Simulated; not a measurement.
# N_F (0) in a 48-atom cell of BaMgF4 (Cmc2_1), part 3 of 3

Aim: the structure, spin and electronic states of N_F in BaMgF4 (Cmc2_1) with charge 0. The model is a cell of 48 host atoms with 1 F taken out and 1 N put in.

Plane-wave PAW DFT, PBEsol; relaxation and single points of a defect supercell.

So far. Step 3 (Levels and charges at this geometry): Under PBEsol at one point at (¼, ¼, ¼), the highest filled state is spin down, spread over 2 of 48 atoms, and the lowest empty one, 1.04 eV above it, is spin down, spread over 2 of 48 atoms.

**5. A variation**

Level of this step: plane-wave PAW DFT, PBEsol; relaxation of a defect supercell at fixed charge, one choice changed.

The first relaxation is repeated from another random start, with a change in its input.

q0_M2.try1/input.yaml

```yaml
crystal:
  lattice:
    - [4.09162614, 0.0, 0.0]
    - [0.0, 0.0, -5.82223004]
    - [-2.04581307, 7.28253357, 0.0]
  atoms:
    - { symbol: Ba, position: [0.34931166, 0.8537078, 0.69862332] }
    - { symbol: Ba, position: [0.65068834, 0.3537078, 0.30137668] }
    - { symbol: Mg, position: [0.08446045, 0.81016459, 0.1689209] }
    - { symbol: Mg, position: [0.91553955, 0.31016459, 0.8310791] }
    - { symbol: F, position: [0.57909845, 0.79631441, 0.15819691] }
    - { symbol: F, position: [0.42090155, 0.29631441, 0.84180309] }
    - { symbol: F, position: [0.19725258, 0.61870675, 0.39450515] }
    - { symbol: F, position: [0.80274742, 0.11870675, 0.60549485] }
    - { symbol: F, position: [0.97156269, 0.99145506, 0.94312539] }
    - { symbol: F, position: [0.02843731, 0.49145506, 0.05687461] }
    - { symbol: F, position: [0.83633294, 0.58017139, 0.67266589] }
    - { symbol: F, position: [0.16366706, 0.08017139, 0.32733411] }
  supercell: [2, 2, 1]
  defects: [{ substitution: { at: 47, symbol: "N" } }]
basis:
  ecutwfc: 420
  xc_grid: 2
hamiltonian:
  xc: pbesol
kpoints:
  mp_grid: { grid: [1, 1, 1], shift: [0.25, 0.25, 0.25] }
magnetization:
  spin_polarized: true
  initial_magnetization: 2
  spin_locking: { lock_magnetization: hard }
scf:
  occupations: { method: fixed }
  max_iter: 80
output:
  forces: true
  charged_corrections:
    epsilon: [2.39, 2.29, 2.36]
    static_epsilon: [8.3, 18.84, 8.73]
    defect_position: [0.584126, 0.536694, 0.336504]
relax:
  f_tol: 0.2
  max_steps: 40
  random_displacement: { amplitude: 0.03, seed: 133 }
```

Launch:

```
$ dft run input.yaml --threads 4 --pin off --max-ram 6594MiB --backend cpu --events-out ev --progress --plain --runs-dir out
```

Numbers of over 12 decimals in the logs are rounded to 6 here.

The program printed:

```text
[...]
Crystal: 48 atoms, lattice volume = 693.949 Å³
Basis set: ecut = 420 eV, 13585 PW (Γ), exchange–correlation on 120×160×108 points (8 copies of the dense FFT grid, shifted against one another)
Bands: 240, of which v1, the nominal top of the filled ones, is band 191 counted from 1 (190 counted from 0)
Symmetry: 1 space group operations
k-points: 1
[...]
Starting moments: Σ|m| = 2 μB on 48 of 48 sites
[...]
SCF iter   1: F=—  HF=-87519.295918 eV  |F-HF|=—  |Δ(HF+E_count)|=         —  Δρ=8.58e-2 (↑7.44e-2 ↓8.58e-2)  dr2=2.06e2  dr2_m=1.67e0  M=2.000 μB ∫|m|=2.137 μB  β_m=0.30  ethr=3.10e-3  ⟨swp⟩=9.0  Hψ=1686  notcnv=0  defer=88
[...]
SCF iter  10: F=-87472.420776 eV  HF=-87472.420776 eV  |F-HF|=3.96e-7  |Δ(HF+E_count)|=   4.07e-5  Δρ=4.25e-5 (↑2.02e-5 ↓4.25e-5)  dr2=1.86e-5  dr2_m=2.85e-6  M=2.000 μB ∫|m|=2.048 μB  ethr=2.62e-8  ⟨swp⟩=3.0  Hψ=1582  notcnv=0
SCF 1 converged in 10 iterations: F = -87472.420776 eV  dr2 = 1.86e-5
[...]
relax step   1: F+E_penalty+E_count = -87472.42077585 eV  Δ(F+E_penalty+E_count) = +0.000e0 eV  max|allowed force component| = 1.711e0 eV/Å  Δτ_max = 0.0000 Å  (10 SCF iters, dr2 threshold 1.00e-4 eV, accepted)
[...]
relax step   2: F+E_penalty+E_count = -87472.53391902 eV  Δ(F+E_penalty+E_count) = -1.131e-1 eV  max|allowed force component| = 8.791e-1 eV/Å  Δτ_max = 0.1486 Å  (6 SCF iters, dr2 threshold 1.00e-4 eV, accepted)
[...]
atom  14  Ba     0.03935519    -0.01412623     0.00803452
  [... 5 atoms left out ...]
  atom  20  F      0.01104743     0.00921717     0.01143079
  [... 6 atoms left out ...]
  atom  27  Mg    -0.00142919     0.00039381     0.04620655
  [... 1 atom left out ...]
  atom  29  F      0.00620119    -0.00673370     0.01463815
  [... 1 atom left out ...]
  atom  31  F     -0.00595427     0.00383184     0.00527595
  [... 6 atoms left out ...]
  atom  38  Ba    -0.04056500    -0.00639203     0.00369521
  [... 5 atoms left out ...]
  atom  44  F     -0.00743080     0.01177654     0.00827576
  [... 3 atoms left out ...]
  atom  48  N     -0.00266037    -0.01860237    -0.02087061
  max |Σ_I F_I| component: 4.38e-5 eV/Å
--- Band table (eV) ---
[...]
--- Relaxed structure (5 steps of the walk, 5 accepted, 0 SCFs on fresh bases) ---
  F+E_penalty+E_count = -87472.74611715 eV   max|allowed force component| = 4.621e-2 eV/Å
  atoms:
    - { symbol: Ba, position: [0.174622, 0.425376, 0.699558] }
    - { symbol: Ba, position: [0.325495, 0.177992, 0.303376] }
[...]
- { symbol: F, position: [0.286863, 0.394697, 0.151484] }
[...]
- { symbol: F, position: [0.483798, 0.492730, 0.936917] }
[...]
- { symbol: Ba, position: [0.324426, 0.682639, 0.309173] }
[...]
- { symbol: F, position: [0.397260, 0.558779, 0.604864] }
    [... 6 atoms left out ...]
    - { symbol: Mg, position: [0.540215, 0.400729, 0.161004] }
    [... 1 atom left out ...]
    - { symbol: F, position: [0.787761, 0.394116, 0.147729] }
    [... 1 atom left out ...]
    - { symbol: F, position: [0.599331, 0.308973, 0.393473] }
    [... 6 atoms left out ...]
    - { symbol: Ba, position: [0.829815, 0.683079, 0.309503] }
    [... 5 atoms left out ...]
    - { symbol: F, position: [0.904863, 0.558592, 0.605678] }
    [... 3 atoms left out ...]
    - { symbol: N, position: [0.585060, 0.542413, 0.338896] }
[key lines of the parts left out:]
SCF converged after 9 iterations
Magnetization: 2.0000 μB (192.0000 up, 190.0000 down)
Free energy (F): -87472.746117 eV
Fermi energy:    6.129472 (↑ 5.204351, ↓ 6.129472) eV
```

It took 1.7 min on 4 threads of Arm Neoverse V1, shared host; peak memory 1.9 GiB; 6.5 min of CPU time.

What was changed: loose forces. The energy moves by 2.3 meV alone, so this change doesn't matter here.

**6. Results**

```json
{
  "charge": "0",
  "total moment": "2.00 μB, locked in the input",
  "energy gained in the first finished relaxation of this state as set up": "0.25 eV, from the randomly displaced start",
  "largest displacement from the ideal sites": "0.10 Å",
  "neighbours of N48": "Mg 2.10, Ba 2.64, Ba 2.64, F 2.77, F 2.84, F 2.84 Å",
  "move of N48 off its site": "0.08 Å",
  "highest filled state at the first k-point": "spin down, spread over 2 of 48 atoms",
  "lowest empty state at the first k-point": "1.04 eV above it, spin down, spread over 2 of 48 atoms",
  "largest moment in an atom's sphere": "1.37 μB on N48",
  "largest contact hyperfine coupling": "61 MHz (137Ba, Ba38)"
}
```

In words: At charge 0 the cell relaxes by 0.25 eV from its start (a figure that depends in part on that start) in its first finished relaxation; after the last one (PBEsol) atoms stand up to 0.10 Å from the ideal sites; at the first k-point the highest filled state is spread over 2 of 48 atoms and the lowest empty one lies 1.04 eV above it. The energy fell by 0.250 eV from the randomly displaced start; against the sites as typed, Ba38 ends farthest off, by 0.10 Å, once the mean shift is taken out. Limits: one k-point off the zone centre stands for the whole zone; the images are only 7.6 Å apart; PBEsol makes the gap too small and tends to spread out bound carriers; spin–orbit coupling, which can matter with heavy atoms, is left out.

[Logs are printed without paths, hosts, clocks, repeated set-up lines and the standing remarks that a program may print on its own settings, such as how far it seeks lower states.]

[Hosts, paths, dates, database ids (printed as entryN), source tags and the programs' standing remarks are cut or masked in the printed files.]

[A defect's name tells the site on which it was built; relaxed atoms can leave that site.]

[For some hosts the program warned that the k-mesh of the response run may be too coarse for force constants and the static dielectric constant; such warnings are not shown here.]
